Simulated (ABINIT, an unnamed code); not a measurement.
Two runs on InF3 (R-3c).

```xyz
8
Lattice="2.6021 1.5023 4.9075 -2.6021 1.5023 4.9075 0.0000 -3.0047 4.9075" Properties=species:S:1:pos:R:3 pbc="T T T"
In    0.0000    0.0000    7.3613
In    0.0000    0.0000    0.0000
F    -0.9219    1.4079    6.1344
F     1.6802    0.0945    6.1344
F     0.7583    1.5023    8.5881
F    -1.6802   -0.0945    8.5881
F     0.9219   -1.4079    8.5881
F    -0.7583   -1.5023    6.1344
```

The cell and positions are those that the Materials Project relaxed with its own functionals (PBE, PBE+U or r2SCAN), kept fixed.

The first (ABINIT, G0W0 on LDA, norm-conserving files, 2×2×2 mesh, 110 bands, screening to 114.3 eV, Godby-Needs plasmon pole) moved the gap on the mesh from 4.00 eV to 6.85 eV.

Q: What gap does the second give (unnamed code, G0W0 on LDA, norm-conserving files, 2×2×2 mesh, 110 bands, screening to 114.29 eV, contour deformation)?

6.94 eV, that is +0.09 eV from the first. These two treatments agree here; that need not hold for other pole counts or grids.

In the G0W0 run levels were corrected at 2 k points alone, so a gap called «on the mesh» is the least over those, and an edge elsewhere would be missed.

The 2×2×2 mesh is coarse for this cell (its supercell is 12 Å along the shortest edge). The RPA ε∞ on it, from the LDA start, is 2.45 and 2.52; such meshes misread the long-range screening, most where the gap is narrow.

Wall times in the study that this comes from, which may hold more runs than are used here (LDA, InF3, 8 atoms), on shared hosts:

| program | run | k-mesh | cutoff | bands | empty bands | screening cutoff | frequencies | hardware | wall time |
| --- | --- | --- | --- | --- | --- | --- | --- | --- | --- |
| unnamed code | G0W0 | 2×2×2 | 979.6 eV | – | 76 | 114.3 eV | contour deformation | 4 threads of Arm Neoverse N1 | 14 s |

Each time is that of one step. Some steps read the files of earlier runs, which need not all be listed here.

[Paths, hosts, dates, memory and timing lines, banners, echoed tables and standing remarks are left out of the program output.]

[Logs are printed without paths, hosts, clocks, repeated set-up lines and the standing remarks that a program may print on its own settings, such as how far it seeks lower states.]

[Runs of the session that timed out or met a known fault of the program may be left out.]

[Hosts, paths, dates, database ids (printed as entryN), source tags and the programs' standing remarks are cut or masked in the printed files.]

[G0W0 gaps are taken among the corrected bands and points alone; a level outside them can change the order at an edge.]

[Where the unnamed code stands beside ABINIT at settings called matched, ABINIT's density can come from a denser mesh and the files from another edition; pairs whose starting gaps differed by over 0.03 eV were left out, so agreement reads better than it is.]
